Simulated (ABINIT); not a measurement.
# LiBr (Fm-3m): G0W0 with ABINIT, start to end

Wanted: ground state, empty states, screening and self-energy for LiBr (Fm-3m).

Main program and level: ABINIT 10.8.3; PBE and many-body steps on it, plane waves.

Most raw output is cut from this account.

### Step 1. The structure

Symmetry: Fm-3m, No. 225, cubic system. Conventional cell: a = 5.501 Å, b = 5.501 Å, c = 5.501 Å, α = 90.00°, β = 90.00°, γ = 90.00°. Li has 6 Br at 2.75 Å nearest. Nearest to Br lie 6 Li at 2.75 Å. Farther neighbours and most contacts between anions are not listed.

The cell and positions come from the Crystallography Open Database and are kept as given unless a step says otherwise.

### Step 2. Ground state

This step: ABINIT 10.8.3; DFT, PBE with spin-orbit coupling, plane waves, norm-conserving pseudopotentials.

The ground-state density comes first.

File run.abi:

```
acell 3*1.0 Angstrom
rprim 
  0.000000000000 2.750650000000 2.750650000000
  2.750650000000 0.000000000000 2.750650000000
  2.750650000000 2.750650000000 0.000000000000
ntypat 2
znucl 3 35
natom 2
typat 1 2
xred 
  0.000000000000 0.000000000000 0.000000000000
  0.500000000000 0.500000000000 0.500000000000
pp_dirpath "pseudos"
pseudos "Li.upf, Br.upf"
ecut 33
nspinor 2
ngkpt 6 6 6
nshiftk 1
shiftk 0 0 0
kptopt 1
chksymbreak 0
nband 20
occopt 1
tolvrs 1e-10
nstep 60
prtwf 0
optforces 0
optstress 0
indata_prefix "in"
outdata_prefix "out"
tmpdata_prefix "tmp"
```

Launch:

```sh
> OMP_NUM_THREADS=1 mpirun -n 4 abinit run.abi > log
```

Elapsed: 14 s, on 4 MPI ranks of Intel Xeon Platinum 8488C (Sapphire Rapids), shared host; peak memory 0.35 GiB; 57 s of CPU time.

This step gave:

| Quantity | Value |
| --- | --- |
| total energy | -627.2937 eV |
| gap | 4.761 eV |
| k of the valence top | 0, 0, 0 |
| k of the conduction bottom | 0, 0, 0 |
| least direct gap | 4.761 eV |

The gap is direct, at Γ.

### Step 3. Bands along the symmetry lines

Levels along a band path, at the cheap level, show where the edges lie and whether the meshes to come will hold them.

File run.abi:

```
acell 3*1.0 Angstrom
rprim 
  0.000000000000 2.750650000000 2.750650000000
  2.750650000000 0.000000000000 2.750650000000
  2.750650000000 2.750650000000 0.000000000000
ntypat 2
znucl 3 35
natom 2
typat 1 2
xred 
  0.000000000000 0.000000000000 0.000000000000
  0.500000000000 0.500000000000 0.500000000000
pp_dirpath "pseudos"
pseudos "Li.upf, Br.upf"
ecut 33
nspinor 2
iscf -2
irdden 1
kptopt 0
nkpt 26
kpt 
  0.00000000 0.00000000 0.00000000
  0.12500000 0.00000000 0.12500000
  0.25000000 0.00000000 0.25000000
  0.37500000 0.00000000 0.37500000
  0.50000000 0.00000000 0.50000000
  0.53125000 0.06250000 0.53125000
  0.56250000 0.12500000 0.56250000
  0.59375000 0.18750000 0.59375000
  0.62500000 0.25000000 0.62500000
  0.37500000 0.37500000 0.75000000
  0.28125000 0.28125000 0.56250000
  0.18750000 0.18750000 0.37500000
  0.09375000 0.09375000 0.18750000
  0.00000000 0.00000000 0.00000000
  0.12500000 0.12500000 0.12500000
  0.25000000 0.25000000 0.25000000
  0.37500000 0.37500000 0.37500000
  0.50000000 0.50000000 0.50000000
  0.50000000 0.43750000 0.56250000
  0.50000000 0.37500000 0.62500000
  0.50000000 0.31250000 0.68750000
  0.50000000 0.25000000 0.75000000
  0.50000000 0.18750000 0.68750000
  0.50000000 0.12500000 0.62500000
  0.50000000 0.06250000 0.56250000
  0.50000000 0.00000000 0.50000000
istwfk *1
nband 26
nbdbuf 6
tolwfr 1e-08
nstep 40
prtwf 0
prtvol 0
indata_prefix "in"
outdata_prefix "out"
tmpdata_prefix "tmp"
```

Run time: 15 s. Hardware: 4 MPI ranks; peak memory 0.34 GiB.

This step gave:

```
gap                        : 4.761 eV
k of the valence top       : 0, 0, 0
k of the conduction bottom : 0, 0, 0
least direct gap           : 4.761 eV
```

The gap is 4.761 eV, as in the run before at this level.

Electronic bands along the path, in eV, zero at the top of the highest filled band; v1 is the highest filled band, c1 the lowest empty one:

| point | v4 | v3 | v2 | v1 | c1 | c2 | c3 | c4 |
| --- | --- | --- | --- | --- | --- | --- | --- | --- |
| Γ | 0.00 | 0.00 | 0.00 | 0.00 | 4.76 | 4.76 | 10.33 | 10.33 |
| halfway | -0.91 | -0.91 | -0.63 | -0.63 | 6.98 | 6.98 | 8.07 | 8.07 |
| X | -1.45 | -1.45 | -1.17 | -1.17 | 6.07 | 6.07 | 6.94 | 6.94 |
| halfway | -1.59 | -1.59 | -1.18 | -1.18 | 6.25 | 6.25 | 7.37 | 7.37 |
| U | -2.01 | -2.01 | -1.01 | -1.01 | 6.47 | 6.47 | 8.55 | 8.55 |
| jump to K | -2.01 | -2.01 | -1.01 | -1.01 | 6.47 | 6.47 | 8.55 | 8.55 |
| halfway | -1.08 | -1.08 | -0.23 | -0.23 | 6.55 | 6.55 | 8.68 | 8.68 |
| Γ | 0.00 | 0.00 | 0.00 | 0.00 | 4.76 | 4.76 | 10.33 | 10.33 |
| halfway | -0.47 | -0.47 | -0.14 | -0.14 | 5.79 | 5.79 | 9.03 | 9.03 |
| L | -0.61 | -0.61 | -0.27 | -0.27 | 5.45 | 5.45 | 7.93 | 7.93 |
| halfway | -1.53 | -1.53 | -0.75 | -0.75 | 6.88 | 6.88 | 7.71 | 7.71 |
| W | -2.19 | -2.19 | -1.29 | -1.29 | 7.83 | 7.83 | 8.40 | 8.40 |
| halfway | -1.68 | -1.68 | -1.26 | -1.26 | 6.58 | 6.58 | 7.65 | 7.65 |
| X | -1.45 | -1.45 | -1.17 | -1.17 | 6.07 | 6.07 | 6.94 | 6.94 |

### Step 4. Empty states on the mesh, 4×4×4 mesh, 92 bands

The sums over transitions need many empty states on a uniform mesh; this step solves for them.

File run.abi:

```
acell 3*1.0 Angstrom
rprim 
  0.000000000000 2.750650000000 2.750650000000
  2.750650000000 0.000000000000 2.750650000000
  2.750650000000 2.750650000000 0.000000000000
ntypat 2
znucl 3 35
natom 2
typat 1 2
xred 
  0.000000000000 0.000000000000 0.000000000000
  0.500000000000 0.500000000000 0.500000000000
pp_dirpath "pseudos"
pseudos "Li.upf, Br.upf"
ecut 33
nspinor 2
ngkpt 4 4 4
nshiftk 1
shiftk 0 0 0
kptopt 1
chksymbreak 0
iscf -2
irdden 1
istwfk *1
nband 92
nbdbuf 8
tolwfr 1e-09
nstep 60
prtvol 0
indata_prefix "in"
outdata_prefix "out"
tmpdata_prefix "tmp"
```

It took 30 s on 4 MPI ranks; peak memory 0.36 GiB; 2 min of CPU time.

This step gave:

```
gap                                                           : 4.761 eV
k of the valence top                                          : 0, 0, 0
k of the conduction bottom                                    : 0, 0, 0
least direct gap                                              : 4.761 eV
k points computed                                             : 8
lowest point of the top converged band, above the valence top : 46.61 eV
```

On this mesh the gap is 4.761 eV.

### Step 5. Screening, 4×4×4 mesh, 84 bands, screening to 119.7 eV

The RPA dielectric matrix is built and inverted for each q.

This step: RPA screening on PBE with spin-orbit coupling, plane waves, norm-conserving pseudopotentials.

run.abi, as its differences from that of step 4:

```diff
@@ -21,10 +21,11 @@
 chksymbreak 0
-iscf -2
-irdden 1
 istwfk *1
-nband 92
-nbdbuf 8
-tolwfr 1e-09
-nstep 60
-prtvol 0
+occopt 1
+irdwfk 1
+optdriver 3
+nband 84
+ecuteps 4.4
+inclvkb 0
+awtr 1
+symchi 1
 indata_prefix "in"
```

The job ended after 19 s (4 MPI ranks; peak memory 0.83 GiB; 73 s of CPU time).

This step gave:

| Quantity | Value |
| --- | --- |
| ε∞ with local fields, on this mesh, along the program's q direction | 3.230 |
| the same without local fields | 3.809 |
| plasma frequency | 18.20 eV |
| plane waves in the screening matrix | 137 |

Local fields lower ε∞ by 15 %. On a Γ-centred mesh this coarse the value itself is usually too large, while a short band sum pulls it down.

### Step 6. Self-energy, 4×4×4 mesh, 84 bands, screening to 119.7 eV

The self-energy is evaluated for the states that the input lists, and the levels follow from it, in one-shot runs by the linearised quasiparticle equation.

This step: G0W0 on PBE with spin-orbit coupling, plane waves, norm-conserving pseudopotentials.

run.abi, as its differences from that of step 5:

```diff
@@ -24,8 +24,15 @@
 irdwfk 1
-optdriver 3
+optdriver 4
 nband 84
+gwcalctyp 0
+ecutsigx 33
+symsigma 0
+nkptgw 1
+kptgw 
+  0.0000000000 0.0000000000 0.0000000000
+bdgw 
+  7 16
 ecuteps 4.4
-inclvkb 0
-awtr 1
-symchi 1
+irdscr 1
+ppmodel 1
 indata_prefix "in"
```

The job ended after 31 s (4 MPI ranks; peak memory 0.85 GiB; 2.1 min of CPU time).

Numbers from this step:

```yaml
g0w0_gap_on_the_points_computed: 6.74 eV
starting_gap_on_the_mesh: 4.761 eV
k_of_the_valence_top: 0, 0, 0
k_of_the_conduction_bottom: 0, 0, 0
z_at_the_valence_top: 0.81
z_at_the_conduction_bottom: 0.841
least_direct_g0w0_gap_on_the_computed_points: 6.74 eV
```

The gap on the mesh goes from 4.76 eV to 6.74 eV, a correction of +1.98 eV.

Limits: finite bands, cutoff and mesh; screening head approximate; coarse k mesh. v1 is the top filled band, c1 the lowest empty one. Levels before and after the correction, in eV, zero at the valence-band top of each column:

|  | conduction bottom | valence top |
| --- | --- | --- |
| Kohn-Sham | 4.76 | 0.00 |
| G0W0 | 6.74 | 0.00 |

|  | level | energy (eV) |
| --- | --- | --- |
| Kohn-Sham | Γ v4-v3 | 0.000 |
| Kohn-Sham | Γ v2-v1 | 0.000 |
| Kohn-Sham | Γ c1-c2 | 4.761 |
| Kohn-Sham | Γ c3-c6 | 10.334 |
| G0W0 | Γ v4-v3 | -0.008 |
| G0W0 | Γ v2-v1 | 0.000 |
| G0W0 | Γ c1-c2 | 6.740 |
| G0W0 | Γ c3-c6 | 12.524 |

### Step 7. Where the time went

Times are wall times on 4 MPI ranks of Intel Xeon Platinum 8488C (Sapphire Rapids), shared host, good to a factor of about two.

| step | time | share | memory (GiB) |
| --- | --- | --- | --- |
| ground state | 14 s | 13 % | 0.35 |
| bands along the symmetry lines | 15 s | 14 % | 0.34 |
| empty states on the mesh | 30 s | 27 % | 0.36 |
| screening | 19 s | 17 % | 0.83 |
| self-energy | 31 s | 28 % | 0.85 |

### Step 8. Outcome

| Property | Result |
| --- | --- |
| PBE gap | 4.76 eV, direct |
| G0W0 gap on the mesh | 6.74 eV |
| GW settings | 4×4×4 mesh, 84 bands, screening to 119.7 eV, Godby-Needs plasmon pole |
| known limits | not at the basis limit; screening head approximate; coarse k mesh |

In words: G0W0 moves the gap on the mesh from 4.76 eV to 6.74 eV (+1.98 eV), with Z of 0.81 and 0.84 at the edges. Local fields lower the RPA ε∞ on this mesh from 3.81 to 3.23; a Γ-centred mesh this coarse tends to raise both, most where the direct gap is narrow, while a short band sum lowers them. Only 1 of the mesh's irreducible points was corrected, so a valley elsewhere could overtake. Bands and cutoff are finite, so the gap is not at the basis limit. The miss can reach some tenths of an eV and take either sign; the mesh is an error of its own. In the G0W0 run levels were corrected at 1 k point alone, so a gap called «on the mesh» is the least over those, and an edge elsewhere would be missed. The 4×4×4 mesh is coarse for this cell, which bears on the long-range parts of exchange and screening. The long-wavelength limit of the screening leaves out the non-local commutator, which shifts ε∞.

[Paths, hosts, dates, memory and timing lines, banners, echoed tables and standing remarks are left out of the program output.]

[Logs are printed without paths, hosts, clocks, repeated set-up lines and the standing remarks that a program may print on its own settings, such as how far it seeks lower states.]

[Runs of the session that timed out or met a known fault of the program may be left out.]

[Hosts, paths, dates, database ids (printed as entryN), source tags and the programs' standing remarks are cut or masked in the printed files.]

[G0W0 gaps are taken among the corrected bands and points alone; a level outside them can change the order at an edge.]

[Where the unnamed code stands beside ABINIT at settings called matched, ABINIT's density can come from a denser mesh and the files from another edition; pairs whose starting gaps differed by over 0.03 eV were left out, so agreement reads better than it is.]
